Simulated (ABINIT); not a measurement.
## InAs (F-43m): zone-centre phonons

The structure is cubic, space group F-43m (No. 216). The conventional cell has a = 6.023 Å, b = 6.023 Å, c = 6.023 Å, α = 90.00°, β = 90.00°, γ = 90.00°. Nearest to In lie 4 As at 2.61 Å. Nearest to As lie 4 In at 2.61 Å. Farther neighbours are not listed.

```xyz
2
Lattice="-3.0117 0.0000 3.0117 0.0000 3.0117 3.0117 -3.0117 3.0117 0.0000" Properties=species:S:1:pos:R:3 pbc="T T T"
In    0.0000    0.0000    0.0000
As   -1.5059    1.5059    1.5059
```

| Quantity | Value |
| --- | --- |
| method | DFT LDA, scalar-relativistic, plane waves, PseudoDojo norm-conserving pseudopotentials |
| program | ABINIT 10.8.3 |
| settings of one run | cutoff 34 Ha, 12×12×12 k-mesh, nonlocal form Legendre, Gaussian occupations, smearing width 0.01 Ha, q point (0, 0, 0), tolvrs 1.00e-10 |
| notes | The database entry behind the starting cell differs from later determinations by our own check (about 0.4 % short). These are harmonic frequencies at zero temperature: anharmonic shifts and linewidths and thermal expansion are left out. In a metal the frequencies hang on the k mesh and the smearing, most of all near Kohn anomalies. |
| space group after relaxation | F-43m |
| volume per atom | 27.3 Å³ |
| highest optical zone-centre mode (no LO-TO term) | 215.2 cm⁻¹ |
| imaginary optical modes at the zone centre (no q mesh in this session) | none |

At the LDA level the optical modes of InAs (F-43m) at the zone centre lie at 215 cm⁻¹. The base run prints -8.6 GPa, mostly the error of a finite basis; the relaxation, with a smoothed and higher cutoff, had brought the cell to rest. An error of this size shows a cutoff that is short for these files.

Measured cost of this study's runs, whether or not they are used above (ABINIT, LDA, InAs, 2 atoms), on shared hosts:

| run | k-mesh | cutoff | hardware | runs | wall time |
| --- | --- | --- | --- | --- | --- |
| single point | 6×6×6 | 34 Ha | 8 MPI ranks of Arm Neoverse V2 | 1 | 7.3 s |
| relax cell and atoms | 10×10×10 | 42 Ha | 8 MPI ranks of Arm Neoverse V2 | 1 | 2 min |
| single point | 12×12×12 | 34 Ha | 8 MPI ranks of Arm Neoverse V2 | 1 | 37 s |
| zone-centre linear response | 12×12×12 | 34 Ha | 8 MPI ranks of Arm Neoverse V2 | 1 | 6 min |
| zone-centre analysis | 12×12×12 | 34 Ha | 1 thread of Arm Neoverse V2 | 2 | 0.48 to 0.49 s each |

Each time is that of one step. Some steps read the files of earlier runs, which need not all be listed here.

[Host names and launcher messages were left out of these logs when they were recorded.]

[Logs are printed without paths, hosts, clocks, repeated set-up lines and the standing remarks that a program may print on its own settings, such as how far it seeks lower states.]

[Hosts, paths, dates, database ids (printed as entryN), source tags and the programs' standing remarks are cut or masked in the printed files.]
